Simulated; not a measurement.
# Bands by layer and vacuum level of trilayer T-MgBr2, part 2 of 2

How far below the vacuum do the levels of trilayer T-MgBr2 lie, and where along the normal do they sit?

DFT, PBEsol, plane-wave PAW, default files, scalar-relativistic (the session's first sound run).

So far, gap on the k-mesh (eV): step 2 (relaxation) 4.49.

## (3) Layer-resolved bands, DOS and potential (continued)

Shapes are the site's partial DOS without matrix elements, which overweights lines from ligand s bands. Table of intensity by emission energy less the core level's binding energy, zero at the valence-band maximum; read off at these points; values in % of the unpolarised maximum:

```
emission energy less the core level's binding energy (eV)  Br K-beta valence  Br K-beta valence, E along x  Br K-beta valence, E along y  Br K-beta valence, E along z  Br L3-N1  Mg L2,3
                                                   -15.50               1.25                          1.23                          1.23                          1.29      6.55  0.00184
                                                   -15.00               1.37                          1.34                          1.34                          1.44      10.7  0.00344
                                                   -14.50               1.52                          1.47                          1.47                          1.62      20.0   0.0175
                                                   -14.00               1.70                          1.63                          1.63                          1.85      43.7     14.9
                                                   -13.50               1.88                          1.79                          1.79                          2.06      86.0     53.8
                                                   -13.00               2.02                          1.93                          1.93                          2.19      91.5     8.99
                                                   -12.50               2.12                          2.06                          2.06                          2.24      45.0   0.0196
                                                   -12.00               2.25                          2.21                          2.21                          2.32      20.1  0.00309
                                                   -11.50               2.42                          2.40                          2.40                          2.46      10.8  0.00177
                                                   -11.00               2.65                          2.64                          2.64                          2.66      6.62  0.00120
                                                   -10.50               2.93                          2.94                          2.94                          2.92      4.47   9.2e-4
                                                   -10.00               3.28                          3.30                          3.30                          3.25      3.22   7.7e-4
                                                    -9.50               3.71                          3.73                          3.73                          3.66      2.43   6.9e-4
                                                    -9.00               4.23                          4.26                          4.26                          4.16      1.90   6.6e-4
                                                    -8.50               4.87                          4.92                          4.92                          4.78      1.53   6.7e-4
                                                    -8.00               5.68                          5.75                          5.75                          5.56      1.27   7.2e-4
                                                    -7.50               6.72                          6.81                          6.81                          6.55      1.07   8.2e-4
                                                    -7.00               8.08                          8.20                          8.20                          7.85     0.924   9.7e-4
                                                    -6.50               9.91                          10.1                          10.1                          9.59     0.817  0.00123
                                                    -6.00               12.4                          12.7                          12.7                          12.0     0.743  0.00165
                                                    -5.50               16.0                          16.4                          16.4                          15.4     0.705  0.00242
                                                    -5.00               21.4                          21.9                          21.9                          20.4     0.717  0.00401
                                                    -4.50               29.5                          30.2                          30.2                          28.0     0.827  0.00836
                                                    -4.00               41.2                          42.2                          42.2                          39.2      1.20     1.11
                                                    -3.50               55.6                          56.9                          56.9                          53.2      2.07     67.9
                                                    -3.00               69.3                          70.7                          70.7                          66.4      2.57     64.3
                                                    -2.50               79.9                          81.7                          81.7                          76.4      1.76     5.38
                                                    -2.00               89.4                          91.2                          91.2                          85.8      1.12     5.19
                                                    -1.50               97.4                          98.4                          98.4                          95.6     0.870     4.27
                                                    -1.23               99.8                          99.8                          99.8                          99.7     0.782     2.87
                                                    -1.13              100.0                          99.6                          99.6                           101     0.751     2.68
                                                    -1.00               99.6                          98.7                          98.7                           101     0.711     2.67
                                                    -0.93               99.2                          98.0                          98.0                           102     0.689     2.62
                                                    -0.50               90.8                          88.1                          88.1                          96.1     0.554     1.27
                                                     0.00               71.8                          68.7                          68.7                          78.0     0.402   0.0856
                                                     0.50               51.4                          48.9                          48.9                          56.2     0.303  0.00149
                                                     1.00               35.9                          34.2                          34.2                          39.1     0.249   8.5e-4
```

Sums over each group's atoms; left-over states aren't shared out by site. Site centres, by row:

```csv
group,element,shell,occupied states,centre of occupied part (eV),centre up to the window's top (eV)
layer 1,Br,4s,1.934,-12.95,-12.4
layer 1,Br,4p,5.671,-1.544,-1.226
layer 2,Mg,3s,0.5987,-6.682,1.747
layer 3,Br,4s,1.934,-12.97,-12.42
layer 3,Br,4p,5.67,-1.594,-1.281
middle,Mg,3s,0.6002,-6.685,1.737
other layers,Br,4s,7.737,-12.96,-12.41
other layers,Br,4p,22.68,-1.582,-1.267
other layers,Mg,3s,0.5987,-6.682,1.747
```

The spectra weight each projected shell by its atomic cross section (Dirac–Hartree–Slater) and angular factor, for linear light with the analyser at 0° from the polarisation. Broadening, on top of any smearing of the DOS itself: a Gaussian of 0.45 eV and a Lorentzian of 0.05 eV plus 0 times the binding energy (full widths), Fermi edge at 77 K. Each atom is damped by exp[−depth/(λ cos θ)], θ = 60° from the normal, λ from the universal curve. Curves are cut 10 eV under the photon energy, above any shell that the free atom's threshold puts out of reach, or at the lower edge of the window: 11.2 eV at 21.2 eV, 15.8 eV at 60 eV, 15.8 eV at 1486.7 eV and 15.8 eV at 5950 eV. A star in tables and legends marks shells that hold the states left over by the projection (1.2 % of the filled ones), a stand-in for orbitals that the files don't project on. Dipole terms alone, which is rough above 3 keV; no background, satellites or final-state effects.

Share of each shell in the spectrum's area (%), by photon energy:

```
shell  21.2 eV  60 eV  1486.7 eV  5950 eV
Br 4s      0.0   55.0       35.8     59.2
Br 4p     99.9   40.0       63.4     40.2
Mg 3s      0.1    4.3        0.8      0.6
```

Regions along c: top from 20.6 to 26.9 Å, middle from 13.1 to 17.6 Å.

States with weight above 0.08 nearest the zero at K of the zone, within the window kept, -3.7 to 7.6 eV (levels that the program groups as degenerate share a row):

```
E (eV)  weight, total  weight, top  weight, middle
 -3.05           1.00         0.20            0.40
 -2.82           2.00         0.20            0.98
 -2.64           2.00         0.55            0.06
 -2.46           2.00         0.45            0.76
 -2.12           1.00         0.16            0.46
 -1.95           1.00         0.27            0.01
 -1.81           1.00         0.13            0.45
 -1.10           2.00         0.36            0.73
 -0.80           2.00         0.58            0.05
 -0.53           2.00         0.27            0.81
```

States with weight above 0.08 nearest the zero at Γ of the zone, within the window kept, -3.7 to 7.6 eV (levels that the program groups as degenerate share a row):

```csv
E (eV),"weight, total","weight, top","weight, middle"
-2.78,1.00,0.23,0.35
-1.18,1.00,0.20,0.30
-0.59,1.00,0.29,0.04
-0.56,2.00,0.15,1.16
-0.50,2.00,0.48,0.04
-0.46,2.00,0.38,0.71
-0.20,2.00,0.33,1.05
-0.15,2.00,0.57,0.03
-0.12,2.00,0.29,0.80
-0.04,1.00,0.14,0.39
```

States with weight above 0.08 nearest the zero at M of the zone, within the window kept, -3.7 to 7.6 eV (levels that the program groups as degenerate share a row):

| E (eV) | weight, total | weight, top | weight, middle |
| --- | --- | --- | --- |
| -1.40 | 1.00 | 0.09 | 0.55 |
| -1.31 | 1.00 | 0.26 | 0.02 |
| -1.22 | 1.00 | 0.20 | 0.39 |
| -1.13 | 1.00 | 0.24 | 0.29 |
| -0.81 | 1.00 | 0.20 | 0.20 |
| -0.70 | 1.00 | 0.17 | 0.47 |
| -0.70 | 1.00 | 0.25 | 0.10 |
| -0.69 | 1.00 | 0.13 | 0.49 |
| -0.58 | 1.00 | 0.27 | 0.02 |
| -0.49 | 1.00 | 0.12 | 0.45 |

The largest force component on a free atom is 0.066 eV/Å. The relaxation held a dispersion term that this run leaves out, so the two needn't agree; the term doesn't enter the levels.

## (4) With spin–orbit coupling

This step: DFT, PBEsol, plane-wave PAW, default files, with spin-orbit coupling.

Spin–orbit coupling splits and shifts levels of heavy atoms, so the bands are solved again with spinors.

File input.yaml:

```yaml
crystal:
  lattice:
    - [3.8099999998, 0.0, 0.0]
    - [-1.9049999999, 3.2995567882, 0.0]
    - [0.0, 0.0, 30.65]
  atoms:
    - { symbol: Br, position: [0.3333333333, 0.6666666667, 0.7461801105] }
    - { symbol: Mg, position: [0.0, 0.0, 0.6973753103] }
    - { symbol: Br, position: [0.6666666667, 0.3333333333, 0.6486887163] }
    - { symbol: Br, position: [0.3333333333, 0.6666666667, 0.5487080515] }
    - { symbol: Mg, position: [0.0, 0.0, 0.5] }
    - { symbol: Br, position: [0.6666666667, 0.3333333333, 0.4512919485] }
    - { symbol: Br, position: [0.3333333333, 0.6666666667, 0.3513112837] }
    - { symbol: Mg, position: [0.0, 0.0, 0.3026246897] }
    - { symbol: Br, position: [0.6666666667, 0.3333333333, 0.2538198895] }
kpoints:
  mp_grid: { grid: [12, 12, 1] }
  band_path:
    path:
      - [0.3333333333333, 0.3333333333333, 0.0]
      - [0.0, 0.0, 0.0]
      - [0.5, 0.0, 0.0]
      - [0.3333333333333, 0.3333333333333, 0.0]
    npoints: 20
scf:
  occupations: { method: fermi_dirac, width: 0.02 }
  n_extra_bands: 26
hamiltonian:
  xc: pbesol
  pseudopotentials: { kind: paw_fr }
output:
  forces: true
  write_potential: true
  volumetric_format: []
  fatbands: true
magnetization:
  noncollinear: true
  spin_orbit: true
```

Launch:

```bash
$ dft run input.yaml --threads 4 --pin off --max-ram 10240MiB --backend cpu --events-out ev --progress --plain --runs-dir out
```

The job ended after 4.8 min (4 threads of Arm Neoverse V2, shared host; peak memory 3.3 GiB; 19 min of CPU time).

Numbers from this step:

```
free energy                                                         : -22170.7229 eV
Fermi energy                                                        : 1.198 eV
gap on the k-mesh                                                   : 4.327 eV
gap on the path                                                     : 4.324 eV
least direct gap on the path                                        : 4.335 eV
valence top on path                                                 : 0.003 eV
ionisation potential, upper face                                    : 7.086 eV
upper vacuum level less the lowest empty level (Kohn–Sham affinity) : 2.758 eV
ionisation potential, lower face                                    : 7.086 eV
```

Electronic bands along the path, in eV, zero at the valence-band maximum; v1 is the highest filled band, c1 the lowest empty one:

| point | v4 | v3 | v2 | v1 |
| --- | --- | --- | --- | --- |
| K | -0.70 | -0.70 | -0.59 | -0.59 |
| halfway | -0.40 | -0.40 | -0.30 | -0.30 |
| Γ | -0.06 | -0.06 | -0.01 | -0.01 |
| halfway | -0.34 | -0.34 | -0.19 | -0.19 |
| M | -0.59 | -0.59 | -0.55 | -0.55 |
| halfway | -0.67 | -0.67 | -0.59 | -0.59 |
| K | -0.70 | -0.70 | -0.59 | -0.59 |

The two runs compared:

```csv
quantity,this run,base run,difference
"ionisation potential, upper face (eV)",7.0856,7.2137,-0.128
upper vacuum level less the lowest empty level (Kohn–Sham affinity) (eV),2.7582,2.7608,-0.00260
gap on the k-mesh (eV),4.3274,4.4529,-0.126
```

The two runs differ clearly in the gap on the k-mesh: 4.33 eV against 4.45 eV.

## (5) Outcome

```yaml
ionisation_potential: 7.21 eV
electron_affinity_kohn_sham: 2.76 eV
```

**Reading.** The valence top of trilayer T-MgBr2 lies 7.21 eV below the vacuum and the lowest empty level 2.76 eV without spin–orbit coupling (7.09 and 2.76 eV with it). The gap on the path is indirect, from a point between K and Γ to Γ. At 21.2 eV the valence spectrum has its highest listed peaks within 10.8 eV at 0.7 eV (Br 4p) and 3.0 eV (Br 4p). At 1486.7 eV the valence spectrum has its highest listed peaks within 13 eV at 0.6 eV (Br 4p) and 3.1 eV (Br 4p), and the deeper Br 4s line at 13.2 eV is higher still. The shell named is the one with most of the intensity, cross sections included, not always the one with most states there. In the main run, from 1486.7 eV towards hard X-rays the Br 4s share grows by 23 points, as its cross section falls more slowly with photon energy than those of the shells it gains on. With spin-orbit coupling on, the ionisation potential moves from 7.21 to 7.09 eV. The in-plane lattice is the parent's, not this functional's own, and band edges are sensitive to such strain. The affinity uses the Kohn–Sham gap, which is too small, so the true affinity is lower and the true ionisation potential usually higher.

[Logs are printed without paths, hosts, clocks, repeated set-up lines and the standing remarks that a program may print on its own settings, such as how far it seeks lower states.]

[Hosts, paths, dates, database ids (printed as entryN), source tags and the programs' standing remarks are cut or masked in the printed files.]

[Maps of the electrostatic potential energy from the program leave out the sawtooth potential of an applied field or a dipole correction, so their vacuum need not be flat; work functions include it.]
